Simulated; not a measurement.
## Carriers in LiF (Griceite)

Aim: where do the bands of LiF (Griceite) have their extrema, how heavy are electrons and holes, and what Seebeck coefficient follows?

Program: an electronic-structure code. Level of theory: DFT LDA, scalar-relativistic, plane waves, norm-conserving pseudopotentials. Results are calculated unless marked as measured.

Most raw output is cut from this account.

### Step 1. The structure

The structure is cubic, space group Fm-3m (No. 225). The conventional cell has a = 4.028 Å, b = 4.028 Å, c = 4.028 Å, α = 90.00°, β = 90.00°, γ = 90.00°. Li has 6 F at 2.01 Å nearest. F has 6 Li at 2.01 Å nearest. Farther neighbours and most contacts between anions are not listed.

### Step 2. A first look on a coarse mesh

A cheap first run: it tells metal from semiconductor and sets the mesh and the occupations of what follows.

input.yaml

```yaml
crystal:
  lattice:
    - [0.0, 2.014, 2.014]
    - [2.014, 0.0, 2.014]
    - [2.014, 2.014, 0.0]
  atoms:
    - { symbol: Li, position: [0.0, 0.0, 0.0] }
    - { symbol: F, position: [0.5, 0.5, 0.5] }
kpoints:
  mp_grid: { grid: [8, 8, 8] }
hamiltonian:
  xc: lda
  pseudopotentials: { kind: nc }
scf:
  occupations: { method: gaussian, width: 0.05 }
output:
  forces: true
  stress: true
  eigenvalues: true
```

Run with:

```sh
> dft run input.yaml --threads 4 --pin off --max-ram 9216MiB --backend cpu --events-out ev --progress --plain --runs-dir out
```

The job ended after 0.67 s (4 threads of Arm Neoverse N1, shared host; peak memory 0.25 GiB; 2.1 s of CPU time).

Numbers from this step:

| Quantity | Value |
| --- | --- |
| free energy | -866.1492 eV |
| pressure | -6.641 GPa |
| energy per atom | -433.0746 eV |
| volume per atom | 8.169 Å³ |
| VBM k | 0, 0, 0 |
| CBM k | 0, 0, 0 |
| gap on the ground-state mesh | 8.864 eV |
| direct gap on the ground-state mesh | 8.864 eV |

The cell starts stretched (-6.6 GPa), and the mesh shows a gap of 8.86 eV.

### Step 3. The cell as tabulated

The cell keeps its given size, so that the results do not carry the functional's error in volume. Symmetry or small forces leave the ions in place.

input.yaml, the sections that differ from step 2:

```yaml
kpoints:
  mp_grid: { grid: [10, 10, 10] }
scf:
  occupations: { method: gaussian, width: 0.02 }
output:
  forces: true
  stress: true
  eigenvalues: true
  populations: true
# crystal, hamiltonian: as in step 2
```

Wall time 1.1 s (4 threads); peak memory 0.28 GiB; 4 s of CPU time.

At this level the gap is 8.86 eV on the k-mesh of the self-consistent run, which can miss the band edges.

### Step 4. Band mesh and path

A mesh of 22×22×22 points at fixed density shows where the extrema lie and feeds the interpolation.

input.yaml, the sections that differ from step 3:

```yaml
kpoints:
  mp_grid: { grid: [10, 10, 10] }
  band_path:
    path:
      - [[0.0, 0.0, 0.0], [0.5, 0.0, 0.5], [0.625, 0.25, 0.625]]
      - [[0.375, 0.375, 0.75], [0.0, 0.0, 0.0], [0.5, 0.5, 0.5], [0.5, 0.25, 0.75], [0.5, 0.0, 0.5]]
    npoints: 8
scf:
  occupations: { method: gaussian, width: 0.01 }
  n_extra_bands: 8
output:
  eigenvalues: true
  boltztrap: { nscf_kmesh: [22, 22, 22] }
checkpoint:
  read: start.run
  write: ck
  compress: false
  write_wavefunctions: false
  write_every: 100000
# crystal, hamiltonian: as in step 3
```

The job ended after 4.7 s (4 threads; peak memory 0.35 GiB; 18 s of CPU time).

The electronic bands at the labelled points (eV, zero at the Fermi level of the run; v1 is the highest filled band, c1 the lowest empty one):

```
    point     v3     v2     v1     c1
        Γ  -4.43  -4.43  -4.43   4.43
  halfway  -5.89  -4.95  -4.95   6.71
        X  -7.52  -5.46  -5.46  10.00
  halfway  -7.39  -5.64  -5.38  10.01
        U  -7.00  -6.03  -5.18   9.68
jump to K  -7.00  -6.03  -5.18   9.68
  halfway  -5.96  -5.21  -4.52   6.37
        Γ  -4.43  -4.43  -4.43   4.43
  halfway  -5.82  -4.55  -4.55   5.64
        L  -6.99  -4.66  -4.66   6.00
  halfway  -6.81  -5.69  -4.92   7.74
        W  -6.57  -6.57  -5.24  10.24
  halfway  -7.26  -5.80  -5.35  10.03
        X  -7.52  -5.46  -5.46  10.00
```

The path shows a nearly direct (within 0.01 eV) gap of 8.86 eV (valence top between K and Γ, conduction bottom at Γ).

### Step 5. Search between mesh points

An extremum need not lie on a mesh point. Small steps around each candidate give slope and curvature, and a Newton step moves towards the true extremum.

input.yaml, the sections that differ from step 4:

```yaml
kpoints:
  mp_grid: { grid: [10, 10, 10] }
output:
  eigenvalues: true
  eigenstates:
    kpoints:
      - [0.0, 0.045454545, -0.045454545]
      - [0.0, 0.065136941, -0.02577215]
      - [0.019682396, 0.045454545, -0.02577215]
      - [0.019682396, 0.065136941, -0.045454545]
      - [0.013917555, 0.059372101, -0.017619435]
      - [-0.013917555, 0.059372101, -0.045454545]
      - [0.013917555, 0.073289656, -0.03153699]
      - [-0.013917555, 0.045454545, -0.03153699]
      - [0.027835111, 0.059372101, -0.03153699]
      - [0.0, 0.03153699, -0.03153699]
      - [0.0, 0.02577215, -0.065136941]
      - [-0.019682396, 0.045454545, -0.065136941]
      - [-0.019682396, 0.02577215, -0.045454545]
      - [-0.013917555, 0.03153699, -0.073289656]
      - [0.013917555, 0.03153699, -0.045454545]
      - [-0.013917555, 0.017619435, -0.059372101]
      - [0.013917555, 0.045454545, -0.059372101]
      - [-0.027835111, 0.03153699, -0.059372101]
      - [0.0, 0.059372101, -0.059372101]
# crystal, hamiltonian, scf, checkpoint: as in step 4
```

Run time: 1.2 s. Hardware: 4 threads; peak memory 0.27 GiB.

### Step 6. Search between mesh points

input.yaml, the sections that differ from step 5:

```yaml
output:
  eigenvalues: true
  eigenstates:
    kpoints:
      - [0.0, 0.050496889, -0.050496889]
      - [0.0, 0.057057688, -0.043936091]
      - [0.006560799, 0.050496889, -0.043936091]
      - [0.006560799, 0.057057688, -0.050496889]
      - [0.004639185, 0.055136074, -0.041218519]
      - [-0.004639185, 0.055136074, -0.050496889]
      - [0.004639185, 0.059775259, -0.045857704]
      - [-0.004639185, 0.050496889, -0.045857704]
      - [0.00927837, 0.055136074, -0.045857704]
      - [0.0, 0.045857704, -0.045857704]
      - [0.0, 0.043936091, -0.057057688]
      - [-0.006560799, 0.050496889, -0.057057688]
      - [-0.006560799, 0.043936091, -0.050496889]
      - [-0.004639185, 0.045857704, -0.059775259]
      - [0.004639185, 0.045857704, -0.050496889]
      - [-0.004639185, 0.041218519, -0.055136074]
      - [0.004639185, 0.050496889, -0.055136074]
      - [-0.00927837, 0.045857704, -0.055136074]
      - [0.0, 0.055136074, -0.055136074]
# crystal, kpoints, hamiltonian, scf, checkpoint: as in step 5
```

Wall time 1.2 s (4 threads); peak memory 0.27 GiB; 4 s of CPU time.

### Step 7. Curvature at the band edges

The curvature is taken from levels at small steps around each extremum, in 13 directions and at two step lengths.

input.yaml, the sections that differ from step 6:

```yaml
output:
  eigenvalues: true
  eigenstates:
    kpoints:
      - [0.0, 0.0, 0.0]
      - [0.0, 0.002564304, 0.002564304]
      - [0.002564304, 0.0, 0.002564304]
      - [0.002564304, 0.002564304, 0.0]
      - [0.001813237, 0.001813237, 0.003626474]
      - [-0.001813237, 0.001813237, 0.0]
      - [0.001813237, 0.003626474, 0.001813237]
      - [-0.001813237, 0.0, 0.001813237]
      [... 98 more points cut here ...]
# crystal, kpoints, hamiltonian, scf, checkpoint: as in step 6
```

Wall time 2 s (4 threads); peak memory 0.27 GiB.

Numbers from this step:

| Quantity | Value |
| --- | --- |
| gap | 8.863 eV |
| least direct gap at the extrema | 8.864 eV |

Principal masses from central differences at 0.008 and 0.03 1/Å; none where several bands meet, where no mass tensor could be fitted or where the gap at the point is too small for a parabola. Band extrema:

```
      band     point  k1      k2       k3  valleys in the zone  degeneracy  E - E_VBM (eV)  direct gap there (eV)  m1 (m_e)  m2 (m_e)  m3 (m_e)  DOS mass of one valley (m_e)  conductivity mass (m_e)  non-parabolicity (1/eV)
conduction         Γ   0       0        0                    1           1           8.863                  8.864     0.903     0.903     0.903                         0.903                    0.903                        -
   valence  Γ-K 0.15   0  0.0556  -0.0556                   12           1               0                  9.105      1.19       3.8      62.5                          6.56                     2.68                        -
```

Cartesian directions of the cell. Directional masses, by row:

```
      band     point  branch from the edge  offset from the edge (eV)  m along 100 (m_e)  m along 010 (m_e)  m along 001 (m_e)  m along 110 (m_e)  m along 101 (m_e)  m along 011 (m_e)  m along 111 (m_e)
conduction         Γ                     1                          0              0.902              0.902              0.902              0.903              0.903              0.903              0.903
   valence  Γ-K 0.15                     1                          0               3.78               2.33               2.33               2.89               2.89               1.19               1.54
   valence  Γ-K 0.15                     2                     0.0673                  -               3.63               3.63                  -                  -               3.96                  -
```

The band alignment (eV, zero at the valence-band maximum):

```
                  energy (eV)
    conduction Γ         8.86
valence Γ-K 0.15         0.00
valence Γ-K 0.15        -0.07
```

The refined gap is 8.863 eV, within a few meV of the value on the ground-state mesh.

(Continued in part 2 of 2.)

[Launcher and loader lines and one remark on files are left out of these logs.]

[Logs are printed without paths, hosts, clocks, repeated set-up lines and the standing remarks that a program may print on its own settings, such as how far it seeks lower states.]

[Hosts, paths, dates, database ids (printed as entryN), source tags and the programs' standing remarks are cut or masked in the printed files.]
